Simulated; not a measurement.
# Angle-resolved view of the (100) face of WSi2 (18-atom slab), part 2 of 3

How far below the vacuum do the levels of the (100) face of WSi2 (18-atom slab) lie, and where along the normal do they sit? Spin–orbit coupling is left out of the bands unless a step names it.

DFT, PBE, plane-wave PAW, default files, scalar-relativistic.

So far: Starting point; Relaxation.

## Step 3: Bands by layer

This is the main run. States are solved along the surface zone's path and weighed by where they lie along the normal, since photoemission sees the top layers.

File input.yaml:

```yaml
crystal:
  lattice:
    - [3.2138, 0.0, 0.0]
    - [0.0, 7.8299, 0.0]
    - [0.0, 0.0, 24.0345]
  atoms:
    - { symbol: Si, position: [1.0, 0.6732915062, 0.6675504618] }
    - { symbol: Si, position: [1.0, 0.3267084938, 0.6675504618] }
    - { symbol: W, position: [1.0, 1.0, 0.6622826728] }
    - { symbol: Si, position: [0.5, 0.8308931818, 0.6024616127] }
    - { symbol: Si, position: [0.5, 0.1691068182, 0.6024616127] }
    - { symbol: W, position: [0.5, 0.5, 0.5998553887] }
    - { symbol: Si, position: [1.0, 0.6653, 0.533429029] }
    - { symbol: Si, position: [1.0, 0.3347, 0.533429029] }
    - { symbol: W, position: [1.0, 1.0, 0.533429029] }
    - { symbol: Si, position: [0.5, 0.8347, 0.466570971] }
    - { symbol: Si, position: [0.5, 0.1653, 0.466570971] }
    - { symbol: W, position: [0.5, 0.5, 0.466570971] }
    - { symbol: W, position: [1.0, 1.0, 0.4001446113] }
    - { symbol: Si, position: [1.0, 0.6691068182, 0.3975383873] }
    - { symbol: Si, position: [1.0, 0.3308931818, 0.3975383873] }
    - { symbol: Si, position: [0.5, 0.8267084938, 0.3324495382] }
    - { symbol: Si, position: [0.5, 0.1732915062, 0.3324495382] }
    - { symbol: W, position: [0.5, 0.5, 0.3377173272] }
kpoints:
  mp_grid: { grid: [12, 6, 1] }
scf:
  occupations: { method: fermi_dirac, width: 0.05 }
  n_extra_bands: 16
hamiltonian:
  xc: pbe
  pseudopotentials: { kind: paw }
output:
  forces: true
  write_potential: true
  volumetric_format: []
  dos:
    projected:
      site_lists:
        layer_1: [1, 0, 2]
        layer_2: [4, 3, 5]
        layer_3: [8, 7, 6]
        middle: [9, 10, 11]
        other_layers: [12, 13, 14, 15, 16, 17]
    de: 0.05
    e_range: [-30, 12]
    method: { smearing: { sigma: 0.15, scheme: gaussian } }
  eigenstates:
    kpoints:
      - [0.5, 0.0, 0.0]
      - [0.45833333, 0.0, 0.0]
      - [0.41666667, 0.0, 0.0]
      - [0.375, 0.0, 0.0]
      - [0.33333333, 0.0, 0.0]
      - [0.29166667, 0.0, 0.0]
      # [... 28 more points ...]
      - [0.5, 0.16666667, 0.0]
      - [0.5, 0.08333333, 0.0]
    e_range: [-8.0, 4.0]
    unfold:
      supercell_matrix: [[1, 0, 0], [0, 1, 0], [0, 0, 1]]
      layers:
        axis: 3
        edges: [0.166022, 0.433357, 0.433457, 0.567844, 0.567944, 0.833977]
```

Command:

```bash
dft run input.yaml --threads 4 --pin off --max-ram 14336MiB --backend cpu --events-out ev --progress --plain --runs-dir out
```

Numbers of over 12 decimals in the logs are rounded to 6 here.

The program printed:

```text
[...]
Crystal: 18 atoms, lattice volume = 604.798 Å³
Basis set: ecut = 420 eV, 11853 PW (Γ), exchange–correlation on 48×108×324 points (8 copies of the dense FFT grid, shifted against one another)
Bands: 82, of which v1, the nominal top of the filled ones, is band 66 counted from 1 (65 counted from 0)
Symmetry: 8 space group operations
[...]
k-points: 28 of 72
[...]
SCF iter   1: F=—  HF=-69936.424933 eV  |F-HF|=—  |Δ(HF+E_count)|=         —  Δρ=5.01e-3  dr2=3.71e-1  ethr=1.77e-3  ⟨swp⟩=9.9  Hψ=12956  notcnv=0  defer=59
[...]
SCF iter   9: F=-69936.381737 eV  HF=-69936.381737 eV  |F-HF|=7.61e-8  |Δ(HF+E_count)|=   2.81e-7  Δρ=1.64e-6  dr2=1.30e-8  ethr=7.58e-11  ⟨swp⟩=26.8  Hψ=22933  notcnv=0
SCF 1 converged in 9 iterations: F = -69936.381737 eV  dr2 = 1.30e-8
[...]
NSCF: frozen V_eff on 36 k-points
[...]
SCF converged after 9 iterations
Free energy (F): -69936.381737 eV
[...]
Internal energy: -69936.301200 eV  (E = F + TS)
E sigma→0 (E₀):  -69936.341468 eV
Entropy (-TS):   -0.080537 eV (-4.474 meV/atom)
Fermi energy:    3.671878 eV
[...]
--- Forces (eV/Å), atoms counted from 1 ---
  atom   1  Si    -0.00000000    -0.01166468    -0.00328497
  atom   2  Si     0.00000000     0.01166468    -0.00328497
  atom   3  W      0.00000000     0.00000000    -0.02831830
  atom   4  Si     0.00000000    -0.00594741    -0.00372677
  atom   5  Si    -0.00000000     0.00594741    -0.00372677
  atom   6  W      0.00000000     0.00000000     0.01142705
  atom   7  Si     0.00000000     0.23980810     0.15333726
  atom   8  Si     0.00000000    -0.23980810     0.15333726
  atom   9  W      0.00000000     0.00000000    -0.14174660
  atom  10  Si     0.00000000    -0.23980810    -0.15333726
  atom  11  Si     0.00000000     0.23980810    -0.15333726
  atom  12  W      0.00000000     0.00000000     0.14174660
  atom  13  W      0.00000000     0.00000000    -0.01142705
  atom  14  Si    -0.00000000     0.00594741     0.00372677
  atom  15  Si     0.00000000    -0.00594741     0.00372677
  atom  16  Si     0.00000000     0.01166468     0.00328497
  atom  17  Si    -0.00000000    -0.01166468     0.00328497
  atom  18  W     -0.00000000     0.00000000     0.02831830
  max |Σ_I F_I| component: 2.78e-17 eV/Å
--- Band table (eV; the first three rows and the last of 28) ---
  k-point 0: bands = [... 62 lower, 3.2292, 3.7117, 3.9253, 4.0109, 4.0137, 4.1200, 4.6065, 4.6535, ... 12 higher]
  k-point 1: bands = [... 62 lower, 3.2340, 3.4586, 3.8788, 3.9437, 4.2453, 4.3589, 4.6189, 4.6773, ... 12 higher]
  k-point 2: bands = [... 62 lower, 3.2842, 3.4446, 3.6244, 3.8916, 4.4590, 4.6106, 4.6861, 4.7079, ... 12 higher]
  k-point 27: bands = [... 62 lower, 3.1793, 3.1793, 3.9273, 3.9273, 3.9900, 3.9900, 4.1790, 4.1790, ... 12 higher]
```

Elapsed: 2.6 min, on 4 threads of AMD EPYC (Zen 3), shared host; peak memory 2.4 GiB; 9.8 min of CPU time.

Numbers from this step:

```
free energy                                    : -69936.3817 eV
energy at zero smearing                        : -69936.3415 eV
smearing term TS                               : 0.08054 eV
Fermi energy                                   : 3.672 eV
zero of energy                                 : Fermi level
share of occupied states in no projected shell : 0.0178 of the occupied states in the window
DOS at the Fermi level                         : 9.464 states/eV/cell
work function, upper face                      : 4.907 eV
work function, lower face                      : 4.907 eV
```

A(k,E), total over k along the path and E. Zero: Fermi level.

Ten even steps from '_' (0.1 eV⁻¹) to '@' (14.2 eV⁻¹), each cell a mean:
```
**++++========----..__......::--::--====--------==--::--==--::--==++**%%**
::::----====--::::::::::::::::::----::--====--::::++##++--::::::------::::
----====--::::::--::::::::::::::......______::==--::....::::::::..::------
______..::........::--------::::::::::--======--::::::::..______::::______
__________::::......::::::----==++++++==..____..::::....::::::==::________
....________..::::----==++==--::......__::::..____..--====****==::::::....
....::--==------==++==::::::::::--------::....::::::::::::....::::::......
--======----==++++======++======--::::::--====----::::..::::::::::::------
--::::----====----++++==========--==========----------::............::::--
==++==----====++++==----====++++++++++++++++****************++++++++======
====++**####**==--==++**######%%@@@@@@@@@@%%%%######****####%%**++++++====
********++--::====--++++----------------++++==++====++==--::::--======****
====--....::====--++::......::::::::::::::::--..--==::..........--========
::::--::..::....--::::::::::--....::::::--==--==----++==--::::::..::--::::
::::..::==::..::..................__________::::..____::::::..::::____..::
......--::::--::::..........::::::::____..::----==::____::==++==::::::....
::::::....----++::::........______..====--::..::::--==--------====--::::::
::::----==::--::::::::..............______________..::----::::::::::::::::
::--..::::--..........::::::....__________________________________::::::::
::::..__::....____..........::....________________________......::::::::::
____::::________....____________..........::::::------::::......__________
..__....__________________......__::......::::::------::::____________....
```
Columns: k along the path (Å⁻¹) from 0 to 2.76 (not evenly spaced); rows upwards: E (eV) from -7.7 to 3.07.

A(k,E), top over k along the path and E. Zero: Fermi level.

Ten even steps from '0' (0.03 eV⁻¹) to '9' (4.44 eV⁻¹), each cell a mean:
```
7654434321011123234332234323432245687
3344554222222221221234322575333344423
4454323443222222111000244211222212444
0002311123444433333456543222100023000
0000022112233346666520013311222430000
2210001233456542111122100146699633322
1235544455422223333321233324421343111
4555456754555555532345554431222233444
4224554336765555466655444443111112334
5653344564345566666666777788876666555
4456676434456667888988878765667655544
5556632343653333334465453344333454455
5431124435211112322222324421122234445
2132121142222232122334343355323212322
2212421211112111100000121002331220012
1123334221111122220012334311246432211
2331144532222100014432112354333343222
2233422122221111110000000113211122332
2212221110111221000000000000000001122
2210111001111111100000000000011122222
0011000011000000111222334443211100000
2111000000000111022222333333300000022
```
Columns: k along the path (Å⁻¹) from 0 to 2.76 (not evenly spaced); rows upwards: E (eV) from -7.7 to 3.07.

A(k,E), middle over k along the path and E. Zero: Fermi level.

Values in eV⁻¹, 12 rows by 16 columns, each cell a mean:
```
2.0 2.0 2.1 1.6 1.1 1.5 1.8 2.1 2.6 2.2 1.7 2.3 2.0 1.6 2.3 2.3
0.8 1.2 0.9 0.7 0.9 0.8 0.8 0.7 0.6 1.1 1.5 0.7 0.6 0.6 1.1 0.8
0.1 0.1 0.4 0.6 0.7 0.9 1.3 1.3 1.1 0.4 0.6 0.9 1.1 1.0 0.3 0.1
0.5 0.7 1.0 1.5 1.9 1.7 1.4 1.3 1.2 0.9 0.5 0.5 0.5 0.6 0.6 0.5
1.0 0.9 1.3 1.6 1.6 1.4 1.2 0.9 0.9 1.3 1.0 0.9 1.0 0.9 1.0 1.0
1.9 2.7 3.1 2.3 2.4 3.3 3.6 4.1 4.0 3.6 3.5 3.1 3.7 3.5 2.6 1.8
3.4 2.3 1.8 2.5 2.3 1.7 1.7 1.5 1.4 1.6 2.2 2.1 1.2 1.3 2.2 3.4
1.3 1.3 1.1 0.9 1.3 1.1 1.1 1.0 1.3 1.7 1.3 1.8 1.1 0.8 1.3 1.1
0.9 1.1 0.9 1.3 0.5 0.4 0.7 0.9 1.2 1.6 2.0 0.9 1.8 2.2 1.0 0.8
1.2 1.5 1.9 1.3 0.9 0.7 0.5 0.7 0.4 0.2 0.5 1.6 1.7 1.5 1.7 1.1
1.4 0.8 1.1 0.6 0.8 1.0 1.0 0.2 0.1 0.1 0.1 0.2 0.4 0.7 1.2 1.8
0.5 1.0 0.1 0.3 0.4 0.4 0.4 0.6 0.5 0.8 1.4 1.6 0.6 0.2 0.1 0.3
```
Columns: k along the path (Å⁻¹) from 0 to 2.76 (not evenly spaced); rows upwards: E (eV) from -7.7 to 3.07.

Peaks of A(k,E) at the labelled points: for each region the eleven nearest the zero at most, each over 6 % of that point's highest, and the highest may be left out; weight and spread sum the levels within three half widths or 0.3 eV, so near peaks share levels. Peaks of the spectral function, the first 40 of 132 rows:

```tsv
point	weight on	E (eV)	A (1/eV)	weight near the peak	rms spread of levels (eV)
X	total	-2.94	14.31	4	0.035
X	total	-2.6	11.62	4	0.069
X	total	-2.48	11.91	6	0.139
X	total	-2.28	10.38	4	0.1
X	total	-1.92	9.15	2	0
X	total	-1.4	15.89	4	0.015
X	total	-0.84	8.944	2	0
X	total	-0.52	8.717	2	0
X	total	0.2	8.231	2	0
X	total	2.1	13.92	4	0.033
X	total	2.84	16.89	6	0.108
X	top	-2.94	4.614	1.281	0.035
X	top	-2.62	3.518	1.702	0.175
X	top	-2.28	3.094	0.903	0.092
X	top	-1.92	3.243	0.716	0
X	top	-1.4	6.608	1.665	0.015
X	top	-0.84	3.919	0.895	0
X	top	-0.52	2.999	0.672	0
X	top	0.2	3.84	0.941	0
X	top	2.1	5.54	1.589	0.033
X	top	2.86	5.815	2.021	0.105
X	top	3.06	3.503	2.561	0.178
X	middle	-2.96	5.211	1.42	0.034
X	middle	-2.48	6.965	2.787	0.119
X	middle	-2.28	4.134	2.174	0.094
X	middle	-1.92	2.63	0.561	0
X	middle	-1.38	2.771	0.659	0.01
X	middle	-0.84	1.089	0.207	0
X	middle	-0.52	2.682	0.648	0
X	middle	0.2	0.547	0.117	0
X	middle	2.08	2.965	0.808	0.03
X	middle	2.84	5.318	1.94	0.114
X	middle	3.08	3.965	2.85	0.195
Γ	total	-2	14.23	7	0.122
Γ	total	-1.56	9.599	3	0.071
Γ	total	-1.16	8.419	4	0.174
Γ	total	-0.94	6.049	3	0.111
Γ	total	-0.54	13.46	4	0.051
Γ	total	0.04	5.744	3	0.126
Γ	total	0.34	11.94	4	0.069
```

The DOS has structure finer than the step of the table below, so its rows give means over 0.5 eV, whole bins alone (the curve runs from -15.1 to 2.83 eV). Peaks (eV: height): total -2.17: 21.3, -0.47: 12.5, 1.32: 8.85, 2.12: 10.7; W 5d -2.17: 12.3, -0.47: 7.62; Si 3p -4.78: 4.91, -2.08: 7.47, 1.23: 2.98, 2.12: 3.49; Si 3s -11.07: 1.39, -9.18: 2.36, -8.18: 3.24, 2.02: 1.21; W 6s -11.97: 0.487, -3.38: 0.622, -0.47: 0.530, 2.12: 0.533.

* holds the states left over by the projection beside any projected weight of its own. DOS against E, zero at the Fermi level; means over each step; values in states/eV/cell:

```tsv
E (eV)	total	W 5d	Si 3p	Si 3s	W 6s	W 6p*
-14.0	0	0	0	0	0	0
-13.5	0.0546	2.5e-4	0.00374	0.0299	0.0204	1.6e-4
-13.0	0.814	0.00488	0.0846	0.440	0.279	0.00352
-12.5	0.998	0.0109	0.174	0.528	0.276	0.00758
-12.0	1.82	0.0355	0.395	0.956	0.410	0.0190
-11.5	2.30	0.0739	0.602	1.20	0.393	0.0335
-11.0	2.24	0.109	0.657	1.17	0.260	0.0403
-10.5	3.26	0.228	0.988	1.68	0.303	0.0582
-10.0	3.53	0.342	1.09	1.75	0.283	0.0600
-9.5	4.09	0.548	1.26	1.96	0.255	0.0689
-9.0	4.28	0.788	1.21	2.04	0.168	0.0708
-8.5	4.94	0.881	1.52	2.27	0.195	0.0776
-8.0	5.91	1.18	1.79	2.68	0.176	0.0865
-7.5	4.29	1.01	1.41	1.72	0.0901	0.0553
-7.0	3.70	0.925	1.27	1.35	0.111	0.0443
-6.5	4.07	0.987	1.72	1.08	0.237	0.0474
-6.0	4.05	1.03	2.09	0.614	0.262	0.0527
-5.5	5.95	1.47	3.35	0.684	0.348	0.0899
-5.0	7.31	1.87	4.19	0.766	0.356	0.131
-4.5	7.14	2.03	3.74	0.894	0.331	0.139
-4.0	5.77	1.94	2.60	0.797	0.287	0.143
-3.5	8.20	3.52	3.04	0.931	0.476	0.230
-3.0	9.67	4.59	3.51	0.924	0.367	0.282
-2.5	14.7	7.83	5.06	1.03	0.319	0.420
-2.0	19.1	10.6	6.92	0.810	0.162	0.586
-1.5	15.8	8.07	6.32	0.751	0.117	0.500
-1.0	8.99	4.62	3.54	0.414	0.111	0.300
-0.5	11.0	6.67	3.08	0.439	0.412	0.422
0.0	8.79	5.49	2.28	0.400	0.207	0.416
0.5	4.15	2.71	1.02	0.166	0.0658	0.184
1.0	6.72	3.41	2.17	0.571	0.283	0.289
1.5	7.14	3.39	2.26	0.867	0.305	0.322
2.0	9.08	4.23	2.92	1.04	0.413	0.473
2.5	9.52	4.63	2.80	1.06	0.431	0.591
```

Sums over each group's atoms; a table of it gives point samples, which can step over narrow peaks. The DOS of the group by E, zero at the Fermi level; 7 of 20 lines; values in states/eV:

```tsv
E (eV)	other layers: W 5d	other layers: Si 3p	layer 1: W 5d	layer 2: W 5d	layer 3: W 5d	middle: W 5d	layer 1: Si 3p
-14	0	0	0	0	0	0	0
-13	0.00149	0.0298	6.0e-4	8.9e-4	9.5e-4	9.5e-4	0.0140
-12	0.0136	0.105	0.00603	0.00755	0.00565	0.00565	0.0458
-11	0.0303	0.189	0.0160	0.0142	0.0250	0.0250	0.0763
-10	0.0858	0.311	0.0354	0.0503	0.0757	0.0757	0.0963
-9	0.212	0.329	0.0668	0.145	0.187	0.187	0.121
-8	0.400	0.636	0.158	0.242	0.196	0.196	0.180
-7	0.295	0.398	0.109	0.186	0.145	0.145	0.131
-6	0.313	0.529	0.114	0.199	0.220	0.220	0.132
-5	0.606	1.33	0.253	0.353	0.298	0.298	0.556
-4	0.529	0.778	0.236	0.293	0.346	0.346	0.362
-3	1.26	1.17	0.568	0.689	0.952	0.952	0.566
-2	3.47	2.00	1.65	1.82	1.92	1.92	0.904
-1	1.63	1.30	0.890	0.736	0.512	0.512	0.869
0	2.08	1.04	1.42	0.654	0.709	0.709	0.758
1	1.44	0.972	1.05	0.393	0.359	0.359	0.773
2	1.52	1.07	0.840	0.683	0.596	0.596	0.830
```

This run's widths, added to any smearing of the DOS itself: Gaussian 0.1 eV, Lorentzian 0.1 eV plus 0.05 an eV of depth. Table of intensity by binding energy, zero at the Fermi level; values in % of the maximum within 13 eV:

```tsv
binding energy (eV)	21.2 eV	100 eV	600 eV	1486.7 eV	5414.7 eV
-1	1.31	1.46	1.40	1.35	1.35
0	28.5	26.9	27.5	28.1	28.3
1	47.9	52.8	49.0	47.8	47.5
2	96.2	97.9	96.6	96.1	95.8
3	45.3	52.0	49.8	47.6	47.9
4	21.5	32.8	28.0	24.4	24.3
5	18.7	36.3	27.3	22.0	21.5
6	11.6	23.0	18.3	14.5	14.4
7	9.94	21.8	18.8	14.6	14.2
8	11.0	28.8	24.9	18.4	17.9
9	7.75	22.3	19.7	14.3	14.0
10	4.26	17.7	15.0	10.2	10.1
11	1.75	11.9	10.1	6.51	6.66
12	-	7.75	6.80	4.35	4.77
13	-	3.43	3.19	2.10	2.42
14	-	1.00	0.900	0.618	0.670
15	-	0.543	0.478	0.339	0.355
```

Maxima picked by a test of local sharpness, so broad peaks and shoulders can be missing; peaks within 0.45 eV of a curve's cut are left out. Valence peaks, by row:

```tsv
photon energy (eV)	binding energy (eV)	height (% of the maximum within 13 eV)	main shell	its share (%)
21.2	4.65	20.93	W 5d	93.72
21.2	2.15	100	W 5d	97.81
21.2	0.45	68.29	W 5d	98.21
100	8.1	29.15	Si 3s	49.75
100	6.6	22.35	Si 3p	40.04
100	4.75	38.9	Si 3p	55.35
100	2.1	100	W 5d	59.23
100	1.65	92.17	W 5d	55.72
100	0.5	64.48	W 5d	64.8
600	8.1	25.21	Si 3s	53.56
600	4.7	29.7	W 5d	54.72
600	2.1	100	W 5d	81.22
600	0.45	65.5	W 5d	84.56
1487	8.1	18.6	W 5d	50.25
1487	4.65	24.29	W 5d	76.61
1487	2.15	100	W 5d	92.77
1487	0.45	67.11	W 5d	93.6
5415	8.1	18.02	W 5d	52.94
5415	4.65	23.83	W 5d	79.66
5415	2.15	100	W 5d	94.6
5415	0.45	68.05	W 5d	93.73
```

The planar mean, electrostatic potential oscillates, so the rows of the table below give means over windows of 1.63 Å about each position, cut where the curve ends. Its maxima inside the range that stand out by 2 % of the span (Å: eV): 8.8: -8.08, 10.4: -6.72, 12.0: -7.11, 13.6: -6.72, 15.3: -8.08. Its minima: 8.0: -14.1, 9.5: -14.5, 11.3: -14.5, 12.8: -14.5, 14.5: -14.5, 16.0: -14.1.

From the Fermi level. The planar mean, electrostatic potential by z; means over each step:

```tsv
z (Å)	planar mean, electrostatic potential (eV)
0.81	4.91
2.44	4.91
4.07	4.90
5.71	4.63
7.33	-4.68
8.96	-11.6
10.59	-10.8
12.22	-11.1
13.85	-10.8
15.48	-11.3
17.11	-0.227
18.75	4.81
20.38	4.91
22.00	4.91
23.64	4.91
```

Shapes are the site's partial DOS without matrix elements, which overweights lines from ligand s bands. Table of intensity by emission energy less the core level's binding energy, zero at the Fermi level; read off at these points; values in % of the unpolarised maximum:

```tsv
emission energy less the core level's binding energy (eV)	Si K-beta	Si K-beta, E along x	Si K-beta, E along y	Si K-beta, E along z	Si L2,3	W L-beta5
-15.0	1.01	1.00	1.04	0.977	1.77	6.76
-14.0	1.59	1.59	1.60	1.59	3.82	8.27
-13.0	3.43	3.48	3.31	3.51	17.0	10.3
-12.0	7.65	7.89	7.24	7.82	36.5	13.2
-11.0	12.8	14.0	12.1	12.3	51.7	17.0
-10.0	18.4	19.7	17.3	18.3	71.1	21.9
-9.0	22.4	21.9	27.0	18.4	82.9	27.7
-8.0	27.4	23.5	36.3	22.5	97.2	34.3
-7.0	27.7	24.0	37.0	21.9	58.6	42.0
-6.0	40.3	37.2	49.5	34.1	32.1	51.6
-5.0	61.1	61.5	63.1	58.8	33.9	64.0
-4.8	62.2	61.3	65.1	60.1	35.7	66.9
-4.0	52.9	55.4	53.0	50.2	35.5	79.0
-3.0	65.8	68.4	65.8	63.2	40.0	93.5
-2.0	99.5	92.8	99.4	106	35.7	100.0
-1.9	99.9	92.6	98.6	108	34.4	99.9
-1.8	99.4	91.5	97.1	110	33.8	99.6
-1.0	67.3	59.1	62.0	80.6	19.1	92.3
0.0	27.1	20.7	19.0	37.8	9.25	73.7
1.0	5.13	4.41	4.48	6.24	0.660	53.0
```

Sums over each group's atoms; left-over states aren't shared out by site. Site centres, by row:

```tsv
group	element	shell	occupied states	centre of occupied part (eV)	centre up to the window's top (eV)
layer 1	Si	3s	2.834	-6.617	-5.648
layer 1	Si	3p	5.084	-3.29	-2
layer 1	W	6s	0.6651	-5.233	-3.11
layer 1	W	5d	5.21	-2.428	-1.195
layer 2	Si	3s	2.302	-8.017	-6.699
layer 2	Si	3p	5.312	-4.67	-3.973
layer 2	W	6s	0.5587	-7.643	-6.707
layer 2	W	5d	5.406	-3.09	-2.051
layer 3	W	6s	0.5572	-7.598	-6.377
layer 3	W	5d	5.383	-3.172	-2.011
layer 3	Si	3s	2.389	-7.833	-6.559
layer 3	Si	3p	5.297	-4.697	-3.803
middle	Si	3s	2.389	-7.833	-6.559
middle	Si	3p	5.297	-4.697	-3.803
middle	W	6s	0.5572	-7.598	-6.377
middle	W	5d	5.383	-3.172	-2.011
other layers	W	6s	1.224	-6.333	-4.525
other layers	W	5d	10.62	-2.765	-1.597
other layers	Si	3s	5.136	-7.245	-6.123
other layers	Si	3p	10.4	-3.995	-2.915
```

Shapes are the site's partial DOS without matrix elements, which overweights lines from ligand s bands. Emission peaks, by row:

```tsv
line	energy (eV)	height (%)
Si K-beta	-7.9	27.5
Si K-beta	-4.8	62.26
Si K-beta	-1.9	100
Si K-beta, E along x	-8.05	23.52
Si K-beta, E along x	-4.9	61.69
Si K-beta, E along x	-2	92.92
Si K-beta, E along y	-7.9	36.41
Si K-beta, E along y	-4.8	65.23
Si K-beta, E along y	-2	99.54
Si K-beta, E along z	-7.7	22.77
Si K-beta, E along z	-4.75	60.21
Si K-beta, E along z	-1.75	109.8
Si L2,3	-8.15	100
Si L2,3	-4.4	38.19
Si L2,3	-3.4	39.8
Si L2,3	-2.6	44.35
Si L2,3	-1.6	34.5
Si L2,3	-0.75	21.21
W L-beta5	-2	100
```

(Continued in part 3 of 3.)

[Logs are printed without paths, hosts, clocks, repeated set-up lines and the standing remarks that a program may print on its own settings, such as how far it seeks lower states.]

[Hosts, paths, dates, database ids (printed as entryN), source tags and the programs' standing remarks are cut or masked in the printed files.]

[Maps of the electrostatic potential energy from the program leave out the sawtooth potential of an applied field or a dipole correction, so their vacuum need not be flat; work functions include it.]
